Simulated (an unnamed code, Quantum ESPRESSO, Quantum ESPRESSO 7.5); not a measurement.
## Charging Fe(110), 5 layers

Aim: potential against charge for Fe(110), 5 layers facing a metal electrode, and the capacitance that follows.

Program: Quantum ESPRESSO 7.5. Level of theory: plane-wave DFT, LDA, GBRV ultrasoft pseudopotentials (geometry by the unnamed code with PAW datasets; geometry under PBE). Results are calculated unless marked as measured.

The experiments to compare with:

“Anisotropic work function of elemental crystals” (2019, arxiv:1902.07811) quotes from earlier work for Fe (clean (110) face): work function (clean (110) face) 5.12 eV.

### 1. Set-up

The cell holds 5 atoms: 5 Fe. Its edges and angles: a = 2.485 Å, b = 2.485 Å, c = 23.118 Å, α = 90.0°, β = 90.0°, γ = 70.5°. It derives from Fe. Vacuum lies along c.

### 2. Relaxation with the unnamed code

A relaxation in the unnamed code fixes the structure of this slab for the runs on it.

Input file input.yaml:

```yaml
crystal:
  lattice:
    - [2.029396462, -1.435, 0.0]
    - [2.029396462, 1.435, 0.0]
    - [0.0, 0.0, 23.117585848]
  atoms:
    - { symbol: Fe, position: [0.0, 0.0, 0.3244283399], spin: 2.5 }
    - { symbol: Fe, position: [0.5, 0.5, 0.41221417], spin: 2.5 }
    - { symbol: Fe, position: [0.0, 0.0, 0.5], spin: 2.5 }
    - { symbol: Fe, position: [0.5, 0.5, 0.58778583], spin: 2.5 }
    - { symbol: Fe, position: [0.0, 0.0, 0.6755716601], spin: 2.5 }
magnetization:
  spin_polarized: true
kpoints:
  mp_grid: { grid: [12, 12, 1] }
hamiltonian:
  xc: pbe
scf:
  occupations: { method: fermi_dirac, width: 0.1 }
  convergence: { dr2_threshold: 1.0e-08 }
efield:
  axis: 3
  dipole_correction: true
  ramp_position: 0.97
  ramp_width: 0.04
relax:
  f_tol: 0.01
  constraints: [{ sites: [0, 1, 2] }]
output:
  write_potential: true
  write_density: true
  volumetric_format: npy
```

Started as:

```sh
dft run input.yaml --threads 8 --pin off --max-ram 16384MiB --backend cpu --events-out ev --progress --plain --runs-dir out
```

Numbers of over 12 decimals in the logs are rounded to 6 here.

The program printed:

```text
Engine: dft, aarch64-unknown-linux-gnu
Pseudopotentials: kind: paw
Pseudopotential: Fe, paw, valence charge 16, recommended cutoff 420 eV (normal), Fe.paw
Functional definition: PBE
  parameter kappa = 0.804
  parameter beta = 0.066725
  exchange = pbe_x(kappa = kappa, mu = beta*pi^2/3)
  correlation = pbe_c(beta = beta)
Crystal: 5 atoms, lattice volume = 134.645 Å³
Basis set: ecut = 420 eV, 2619 PW (Γ), exchange–correlation on 36×36×320 points (8 copies of the dense FFT grid, shifted against one another)
Bands: 56, of which v1, the nominal top of the filled ones, is band 40 counted from 1 (39 counted from 0)
Symmetry: 4 space group operations
k-points: 43 of 144
Non-local potential: Fe, projectors of the file, l = 0: 3, l = 1: 2, l = 2: 3, l = 3: 1
PAW form: soft (Blöchl's): semilocal exchange-correlation on the pseudo side does not see the compensation charge
PAW one-centre angular grid: Fe, 590 points (default); XC on 64 Gauss nodes
Initial density: superposition of atomic densities (neutral atoms: chi_scale 0, normalization atom)
Starting moments: Σ|m| = 12.5 μB on 5 of 5 sites
Initial wavefunctions: pseudopotential atomic-orbital guess
Functional: x = pbe(κ = 0.804, μ = 0.219515), c = pbe(β = 0.066725)
SCF iter   1: F=—  HF=-22399.856263 eV  |F-HF|=—  |Δ(HF+E_count)|=         —  Δρ=4.87e-2 (↑1.96e-2 ↓4.87e-2)  dr2=1.15e1  dr2_m=5.90e-1  M=12.012 μB ∫|m|=12.152 μB  β_m=1.00  ethr=3.10e-3  p=0.000 e·Å  D=2.41e-6 V/Å  ΔV_dip=-0.00 eV  dr2_dipole=3.63e-7  V_vac-E_F(+/−)=7.64/7.64 eV  ⟨swp⟩=10.2  Hψ=23566  notcnv=0  defer=84
Mixer restart at iter 1: flushing history
efield: sawtooth ramp at fractional position 0.9700 (set: `efield.ramp_position`, or a place that a band, a saddle search or an elastic batch's reference lends), width 0.0400; the density the first Hamiltonian is built on has a dipole p = 0.000 e·Å; the dipole correction subtracts the counter field D = 2.41e-6 V/Å, which shifts the + side's vacuum level by -0.00 eV against the − side's; the planar-averaged density in the ramp window peaks in size at 5.8e-6 e/Å³
preconditioner: auto → LDOS  [metal: Δε(μ)=0.027 eV  Ē_g=6.774 eV  σ=0.100 eV  W_gap=0.07  n_scr=18 (ndim 8)  ℏωp=20.2 eV  f_vac=0.499  D(μ)=6.16/eV (n_scr^D=48)]
spin=Collinear: LDOS preconditioning applied to the charge; magnetization (m = ρ↑ − ρ↓) channel mixes plain (no charge-response kernel on spin).
SCF iter   2: F=—  HF=-22398.209604 eV  |F-HF|=—  |Δ(HF+E_count)|=    1.65e0  Δρ=1.35e-2 (↑1.35e-2 ↓1.03e-2)  dr2=1.26e0  dr2_m=9.24e-2  M=12.025 μB ∫|m|=12.418 μB  β_m=0.33  ethr=3.10e-3  p=-0.000 e·Å  D=-1.23e-5 V/Å  ΔV_dip=0.00 eV  dr2_dipole=2.58e-6  V_vac-E_F(+/−)=6.46/6.46 eV  ⟨swp⟩=3.0  Hψ=9003  notcnv=0  defer=229
density mixer auto → msr1: a metal under ldos (density of states about μ 2.94 of a free-electron gas's, 18 screened modes)
SCF iter   3: F=—  HF=-22399.414541 eV  |F-HF|=—  |Δ(HF+E_count)|=    1.20e0  Δρ=6.83e-3 (↑6.83e-3 ↓4.63e-3)  dr2=1.60e-1  dr2_m=2.12e-2  M=11.968 μB ∫|m|=12.445 μB  β_m=0.46  ethr=1.57e-3  p=0.000 e·Å  D=3.23e-5 V/Å  ΔV_dip=-0.00 eV  dr2_dipole=5.77e-7  V_vac-E_F(+/−)=5.74/5.74 eV  ⟨swp⟩=2.8  Hψ=7413  notcnv=0  defer=229
SCF iter   4: F=—  HF=-22400.424247 eV  |F-HF|=—  |Δ(HF+E_count)|=         —  Δρ=9.10e-3 (↑9.10e-3 ↓5.26e-3)  dr2=3.95e-2  dr2_m=5.85e-2  M=12.233 μB ∫|m|=12.772 μB  β_m=0.46  ethr=2.00e-4  p=0.000 e·Å  D=5.10e-5 V/Å  ΔV_dip=-0.00 eV  dr2_dipole=2.52e-7  V_vac-E_F(+/−)=5.10/5.10 eV  ⟨swp⟩=3.4  Hψ=10460  notcnv=0  defer=239
SCF iter   5: F=—  HF=-22400.623492 eV  |F-HF|=—  |Δ(HF+E_count)|=   1.99e-1  Δρ=5.19e-3 (↑5.19e-3 ↓3.25e-3)  dr2=1.38e-2  dr2_m=2.01e-2  M=12.260 μB ∫|m|=12.810 μB  β_m=0.73  ethr=4.94e-5  p=0.000 e·Å  D=4.32e-5 V/Å  ΔV_dip=-0.00 eV  dr2_dipole=1.17e-8  V_vac-E_F(+/−)=4.92/4.92 eV  ⟨swp⟩=2.7  Hψ=9411  notcnv=0  defer=253
SCF iter   6: F=—  HF=-22400.676279 eV  |F-HF|=—  |Δ(HF+E_count)|=   5.28e-2  Δρ=1.52e-3 (↑1.52e-3 ↓6.95e-4)  dr2=5.45e-3  dr2_m=1.37e-3  M=12.335 μB ∫|m|=12.896 μB  β_m=0.82  ethr=1.72e-5  p=-0.000 e·Å  D=-6.11e-6 V/Å  ΔV_dip=0.00 eV  dr2_dipole=4.95e-7  V_vac-E_F(+/−)=4.79/4.79 eV  ⟨swp⟩=2.9  Hψ=10016  notcnv=0  defer=254
SCF iter   7: F=—  HF=-22400.675907 eV  |F-HF|=—  |Δ(HF+E_count)|=   3.71e-4  Δρ=1.60e-3 (↑1.60e-3 ↓4.86e-4)  dr2=3.98e-3  dr2_m=5.13e-4  M=12.311 μB ∫|m|=12.880 μB  β_m=0.64  ethr=6.81e-6  p=0.000 e·Å  D=2.19e-5 V/Å  ΔV_dip=-0.00 eV  dr2_dipole=1.15e-6  V_vac-E_F(+/−)=4.73/4.73 eV  ⟨swp⟩=2.1  Hψ=8710  notcnv=0  defer=255
SCF iter   8: F=—  HF=-22400.675823 eV  |F-HF|=—  |Δ(HF+E_count)|=   8.40e-5  Δρ=2.74e-4 (↑2.74e-4 ↓1.58e-4)  dr2=1.47e-4  dr2_m=1.43e-5  M=12.322 μB ∫|m|=12.890 μB  β_m=0.61  ethr=4.98e-6  p=0.000 e·Å  D=1.04e-5 V/Å  ΔV_dip=-0.00 eV  dr2_dipole=1.12e-7  V_vac-E_F(+/−)=4.74/4.74 eV  ⟨swp⟩=2.3  Hψ=7746  notcnv=0  defer=254
SCF iter   9: F=—  HF=-22400.675979 eV  |F-HF|=—  |Δ(HF+E_count)|=   1.56e-4  Δρ=8.91e-5 (↑8.91e-5 ↓7.92e-5)  dr2=1.36e-5  dr2_m=4.18e-6  M=12.323 μB ∫|m|=12.890 μB  β_m=0.81  ethr=1.84e-7  p=0.000 e·Å  D=6.47e-6 V/Å  ΔV_dip=-0.00 eV  dr2_dipole=5.59e-9  V_vac-E_F(+/−)=4.74/4.74 eV  ⟨swp⟩=2.8  Hψ=8650  notcnv=0  defer=254
SCF iter  10: F=—  HF=-22400.676026 eV  |F-HF|=—  |Δ(HF+E_count)|=   4.70e-5  Δρ=4.60e-5 (↑4.60e-5 ↓4.20e-5)  dr2=2.38e-6  dr2_m=1.78e-6  M=12.325 μB ∫|m|=12.892 μB  β_m=0.87  ethr=1.70e-8  p=0.000 e·Å  D=3.61e-6 V/Å  ΔV_dip=-0.00 eV  dr2_dipole=8.80e-10  V_vac-E_F(+/−)=4.74/4.74 eV  ⟨swp⟩=2.8  Hψ=8841  notcnv=0  defer=254
SCF iter  11: F=—  HF=-22400.676027 eV  |F-HF|=—  |Δ(HF+E_count)|=   9.16e-7  Δρ=4.48e-5 (↑4.48e-5 ↓2.14e-5)  dr2=4.41e-6  dr2_m=2.34e-7  M=12.325 μB ∫|m|=12.892 μB  β_m=0.67  ethr=2.97e-9  p=0.000 e·Å  D=3.71e-6 V/Å  ΔV_dip=-0.00 eV  dr2_dipole=1.09e-8  V_vac-E_F(+/−)=4.74/4.74 eV  ⟨swp⟩=2.7  Hψ=8825  notcnv=0  defer=254
SCF iter  12: F=—  HF=-22400.676026 eV  |F-HF|=—  |Δ(HF+E_count)|=   7.47e-7  Δρ=5.39e-6 (↑5.39e-6 ↓4.09e-6)  dr2=1.65e-7  dr2_m=2.03e-8  M=12.325 μB ∫|m|=12.893 μB  β_m=0.77  ethr=2.97e-9  p=0.000 e·Å  D=2.34e-6 V/Å  ΔV_dip=-0.00 eV  dr2_dipole=2.64e-11  V_vac-E_F(+/−)=4.74/4.74 eV  ⟨swp⟩=2.3  Hψ=7986  notcnv=0  defer=254
SCF iter  13: F=—  HF=-22400.676026 eV  |F-HF|=—  |Δ(HF+E_count)|=   4.93e-8  Δρ=7.16e-6 (↑7.16e-6 ↓3.29e-6)  dr2=1.34e-7  dr2_m=7.63e-9  M=12.325 μB ∫|m|=12.892 μB  β_m=0.65  ethr=2.07e-10  p=0.000 e·Å  D=2.60e-6 V/Å  ΔV_dip=-0.00 eV  dr2_dipole=6.47e-10  V_vac-E_F(+/−)=4.74/4.74 eV  ⟨swp⟩=3.0  Hψ=8472  notcnv=0  defer=254
[...]
spin=Collinear: LDOS preconditioning applied to the charge; magnetization (m = ρ↑ − ρ↓) channel mixes plain (no charge-response kernel on spin).
SCF iter   2: F=—  HF=-22400.687182 eV  |F-HF|=—  |Δ(HF+E_count)|=   1.74e-3  Δρ=1.19e-3 (↑1.19e-3 ↓9.46e-4)  dr2=1.56e-2  dr2_m=2.91e-4  M=12.211 μB ∫|m|=12.759 μB  β_m=0.33  ethr=9.47e-5  p=0.002 e·Å  D=2.32e-3 V/Å  ΔV_dip=-0.05 eV  dr2_dipole=6.67e-3  V_vac-E_F(+/−)=4.68/4.73 eV  ⟨swp⟩=1.8  Hψ=6524  notcnv=0  defer=263
density mixer auto → msr1: a metal under ldos (density of states about μ 2.79 of a free-electron gas's, 18 screened modes)
SCF iter   3: F=—  HF=-22400.686519 eV  |F-HF|=—  |Δ(HF+E_count)|=   6.63e-4  Δρ=1.10e-3 (↑1.10e-3 ↓4.68e-4)  dr2=3.52e-3  dr2_m=6.37e-4  M=12.200 μB ∫|m|=12.748 μB  β_m=0.57  ethr=1.96e-5  p=0.002 e·Å  D=2.63e-3 V/Å  ΔV_dip=-0.06 eV  dr2_dipole=1.58e-3  V_vac-E_F(+/−)=4.67/4.73 eV  ⟨swp⟩=2.0  Hψ=5652  notcnv=0  defer=263
SCF iter   4: F=—  HF=-22400.687402 eV  |F-HF|=—  |Δ(HF+E_count)|=   8.83e-4  Δρ=7.19e-4 (↑7.19e-4 ↓3.60e-4)  dr2=1.42e-3  dr2_m=2.61e-4  M=12.193 μB ∫|m|=12.741 μB  β_m=0.50  ethr=4.40e-6  p=0.002 e·Å  D=2.36e-3 V/Å  ΔV_dip=-0.05 eV  dr2_dipole=6.05e-4  V_vac-E_F(+/−)=4.69/4.74 eV  ⟨swp⟩=1.9  Hψ=6386  notcnv=0  defer=264
SCF iter   5: F=—  HF=-22400.687283 eV  |F-HF|=—  |Δ(HF+E_count)|=   1.19e-4  Δρ=1.60e-4 (↑1.52e-4 ↓1.60e-4)  dr2=1.99e-4  dr2_m=2.22e-5  M=12.191 μB ∫|m|=12.739 μB  β_m=0.56  ethr=1.78e-6  p=0.001 e·Å  D=1.81e-3 V/Å  ΔV_dip=-0.04 eV  dr2_dipole=1.29e-4  V_vac-E_F(+/−)=4.70/4.74 eV  ⟨swp⟩=2.1  Hψ=6267  notcnv=0  defer=263
SCF iter   6: F=—  HF=-22400.687284 eV  |F-HF|=—  |Δ(HF+E_count)|=   1.02e-6  Δρ=1.19e-4 (↑1.19e-4 ↓8.36e-5)  dr2=7.92e-5  dr2_m=8.23e-6  M=12.193 μB ∫|m|=12.740 μB  β_m=0.54  ethr=2.48e-7  p=0.001 e·Å  D=1.44e-3 V/Å  ΔV_dip=-0.03 eV  dr2_dipole=4.24e-5  V_vac-E_F(+/−)=4.71/4.74 eV  ⟨swp⟩=2.1  Hψ=6494  notcnv=0  defer=263
SCF iter   7: F=—  HF=-22400.687281 eV  |F-HF|=—  |Δ(HF+E_count)|=   3.19e-6  Δρ=4.76e-5 (↑4.76e-5 ↓2.83e-5)  dr2=4.99e-6  dr2_m=7.73e-7  M=12.192 μB ∫|m|=12.739 μB  β_m=0.49  ethr=9.90e-8  p=0.001 e·Å  D=1.17e-3 V/Å  ΔV_dip=-0.03 eV  dr2_dipole=1.19e-8  V_vac-E_F(+/−)=4.72/4.74 eV  ⟨swp⟩=2.0  Hψ=6182  notcnv=0  defer=263
SCF iter   8: F=—  HF=-22400.687280 eV  |F-HF|=—  |Δ(HF+E_count)|=   5.13e-7  Δρ=1.67e-5 (↑1.67e-5 ↓1.09e-5)  dr2=5.36e-7  dr2_m=1.75e-7  M=12.192 μB ∫|m|=12.739 μB  β_m=0.57  ethr=6.24e-9  p=0.001 e·Å  D=1.03e-3 V/Å  ΔV_dip=-0.02 eV  dr2_dipole=1.48e-8  V_vac-E_F(+/−)=4.72/4.74 eV  ⟨swp⟩=2.8  Hψ=7434  notcnv=0  defer=263
SCF iter   9: F=—  HF=-22400.687280 eV  |F-HF|=—  |Δ(HF+E_count)|=   3.07e-7  Δρ=1.01e-5 (↑1.01e-5 ↓5.13e-6)  dr2=6.83e-7  dr2_m=4.57e-8  M=12.191 μB ∫|m|=12.739 μB  β_m=0.58  ethr=6.70e-10  p=0.001 e·Å  D=9.65e-4 V/Å  ΔV_dip=-0.02 eV  dr2_dipole=4.43e-7  V_vac-E_F(+/−)=4.72/4.74 eV  ⟨swp⟩=2.1  Hψ=6753  notcnv=0  defer=263
SCF iter  10: F=—  HF=-22400.687281 eV  |F-HF|=—  |Δ(HF+E_count)|=   6.95e-8  Δρ=4.52e-6 (↑4.52e-6 ↓2.93e-6)  dr2=5.12e-8  dr2_m=5.17e-9  M=12.191 μB ∫|m|=12.739 μB  β_m=0.52  ethr=6.70e-10  p=0.001 e·Å  D=8.95e-4 V/Å  ΔV_dip=-0.02 eV  dr2_dipole=7.41e-9  V_vac-E_F(+/−)=4.72/4.74 eV  ⟨swp⟩=2.1  Hψ=6277  notcnv=0  defer=263
SCF iter  11: F=—  HF=-22400.687281 eV  |F-HF|=—  |Δ(HF+E_count)|=   8.94e-9  Δρ=1.79e-6 (↑1.79e-6 ↓8.85e-7)  dr2=7.54e-9  dr2_m=1.05e-9  M=12.191 μB ∫|m|=12.738 μB  β_m=0.50  ethr=6.40e-11  p=0.001 e·Å  D=8.84e-4 V/Å  ΔV_dip=-0.02 eV  dr2_dipole=1.39e-9  V_vac-E_F(+/−)=4.72/4.74 eV  ⟨swp⟩=2.9  Hψ=8145  notcnv=0  defer=263
SCF iter  12: F=-22400.687281 eV  HF=-22400.687281 eV  |F-HF|=1.45e-9  |Δ(HF+E_count)|=   3.63e-9  Δρ=6.87e-7 (↑6.87e-7 ↓4.63e-7)  dr2=1.13e-9  dr2_m=1.99e-10  M=12.191 μB ∫|m|=12.738 μB  ethr=9.43e-12  p=0.001 e·Å  D=8.77e-4 V/Å  ΔV_dip=-0.02 eV  dr2_dipole=7.39e-12  V_vac-E_F(+/−)=4.72/4.74 eV  ⟨swp⟩=7.1  Hψ=27998  notcnv=0
SCF 3 converged in 12 iterations: F = -22400.687281 eV  dr2 = 1.13e-9
relax step   3: F+E_penalty+E_count = -22400.68728054 eV  Δ(F+E_penalty+E_count) = -3.443e-3 eV  max|allowed force component| = 3.723e-3 eV/Å  Δτ_max = 0.0542 Å  (12 SCF iters, accepted)
NSCF: frozen V_eff on 43 k-points
the band table was solved once a step of the walk had ended and its energy, with any forces and stress, was formed, with the checks that follow a solve (25210 applications of the Hamiltonian). They found nothing against the state; the energy, forces and stress were not computed again (output.eigenvalues in the input reference)
WARN: The output density's exchange-correlation potential varies sharply where the density is thin. Do not read a vacuum level from v_tot or v_xc, or from such a field of the output density. On a cell that repeats whose density bears no net charge and no dipole along the vacuum's axis use v_es (v_loc + v_h of the components); under efield.dipole_correction with no amplitude use v_es + v_field, which holds any externa [...]
SCF converged after 12 iterations
Magnetization: 12.1913 μB (46.0957 up, 33.9043 down)
Absolute magnetization: 12.7388 μB (∫|ρ↑−ρ↓|, with the PAW one-centre terms)
Spin contamination: 0.2282 ħ² per cell (⟨S²⟩ above its minimum at these occupations)
Per-site moments (μB) at R_I (Å): [(2.644670, 1.025266), (2.394551, 1.025266), (2.296450, 1.012113), (2.322636, 1.005503), (2.597862, 1.005503)]
Free energy (F): -22400.687281 eV
Harris-Foulkes:  -22400.687281 eV  (|F-HF|=1.45e-9)
Internal energy: -22400.503975 eV  (E = F + TS)
E sigma→0 (E₀):  -22400.595628 eV
Entropy (-TS):   -0.183305 eV (-36.661 meV/atom)
Fermi energy:    5.232638 eV
Dipole field:    D = 0.000881 V/Å  (p = 0.000656 e·Å, saw-weighted, corrected)
Work function:   Φ+ = 4.7225 eV   Φ− = 4.7428 eV
Levels:          The Fermi level and band energies are counted from a zero that moves with the ramp; work functions are not
--- Per-component energies (eV) ---
  E_band       = -2114.222778
  E_kinetic    = 1744.705515
  E_local      = -136076.421524  (includes V_loc(G=0)·N_el)
  E_nonlocal   = 1102.753686
  E_hartree    = 66685.933946
  E_xc         = -584.432061
  E_vxc        = -752.159389  (∫ρ·V_xc dr)
  E_paw        = -6837.948628  (= ΣΔE_a)
  E_vpaw       = -1504.963902  (= ΣTr[D̂ρ^β])
  E_aug_tail   = 0.003981  (compensation charges beyond the density's cutoff)
  E_efield     = 0.000000  (sawtooth field / dipole correction)
  E_vefield    = -0.014361  (∫n·V_field dr)
  E_ewald      = 51564.901109
  E_smearing   = -0.183305  (= −TS)
  E_closure    = -0.000000  (closes the sum)
  Σ components = -22400.687281   (vs F -22400.687281, Δ=0.00e0)
--- Forces (eV/Å), atoms counted from 1 ---
  atom   1  Fe     0.00000000     0.00000000     0.25767659
  atom   2  Fe     0.00000000     0.00000000    -0.05878095
  atom   3  Fe     0.00000000     0.00000000    -0.20028077
  atom   4  Fe     0.00000000     0.00000000    -0.00234203
  atom   5  Fe     0.00000000     0.00000000     0.00372276
  max |Σ_I F_I| component: 4.41e-6 eV/Å
--- Band table (eV; the first three rows and the last of 86) ---
  k-point 0 ↑: bands = [... 36 lower, 3.9336, 3.9490, 4.0599, 4.0743, 4.0841, 4.0864, 4.0874, 4.1149, ... 12 higher]
  k-point 1 ↑: bands = [... 36 lower, 3.8371, 3.8839, 3.9296, 3.9401, 3.9827, 4.0475, 4.0983, 4.1415, ... 12 higher]
  k-point 2 ↑: bands = [... 36 lower, 3.5914, 3.8138, 3.8822, 3.9261, 3.9758, 4.0390, 4.0637, 4.1391, ... 12 higher]
  k-point 42 ↓: bands = [... 36 lower, 6.7527, 6.8449, 6.8919, 7.3739, 7.4136, 7.5989, 7.7009, 7.7941, ... 12 higher]
--- Relaxed structure (3 steps of the walk, 3 accepted, 0 SCFs on fresh bases) ---
  F+E_penalty+E_count = -22400.68728054 eV   max|allowed force component| = 3.723e-3 eV/Å
  atoms:
    - { symbol: Fe, position: [0.0, 0.0, 0.324428] }
    - { symbol: Fe, position: [0.5, 0.5, 0.412214] }
    - { symbol: Fe, position: [0.0, 0.0, 0.500000] }
    - { symbol: Fe, position: [0.5, 0.5, 0.586091] }
    - { symbol: Fe, position: [0.0, 0.0, 0.671326] }
```

Wall time 69 s (8 threads of Arm Neoverse N1, shared host); peak memory 0.9 GiB.

Relaxation path:

```tsv
step	energy less that of the first step (eV)	largest force component (eV/Å)
1	0.0000	0.2584
2	-0.0078	0.1470
3	-0.0113	0.0037
```

Forces are held to the 4 operations that the run works with; a distortion that breaks them can't arise in this run.

The atoms that moved most (Å):

```tsv
atom	dx	dy	dz	length
Fe5	0.000	0.000	-0.098	0.098
Fe4	0.000	0.000	-0.039	0.039
```

The relaxed structure:

```xyz
5
Lattice="2.0294 -1.4350 0.0000 2.0294 1.4350 0.0000 0.0000 0.0000 23.1176" Properties=species:S:1:pos:R:3
Fe    0.0000    0.0000    7.5000
Fe    2.0294    0.0000    9.5294
Fe    0.0000    0.0000   11.5588
Fe    2.0294    0.0000   13.5490
Fe    0.0000    0.0000   15.5194
```

The relaxation lowers the energy by 2 meV an atom. Held were the atoms numbered 1, 2 and 3; the forces quoted are those on the free ones.

Numbers from this step:

```
free energy                     : -22400.6873 eV
energy at zero smearing         : -22400.5956 eV
smearing term TS                : 0.1833 eV
Fermi energy                    : 5.233 eV
magnetization                   : 12.19 μB
absolute magnetization          : 12.74 μB
site moments                    : 2.645, 2.395, 2.296, 2.323, 2.598 μB
symmetry operations             : 4
work function of the upper face : 4.722 eV
work function of the lower face : 4.743 eV
dipole along the normal         : 6.56e-4 e·Å
```

(Part 1 of 7 ends here.)

[Logs are printed without paths, hosts, clocks, repeated set-up lines and the standing remarks that a program may print on its own settings, such as how far it seeks lower states.]

[Hosts, paths, dates, database ids (printed as entryN), source tags and the programs' standing remarks are cut or masked in the printed files.]

[Maps of the electrostatic potential energy from the unnamed code leave out the sawtooth potential of an applied field or a dipole correction, so their vacuum need not be flat; planar profiles and work functions include it.]
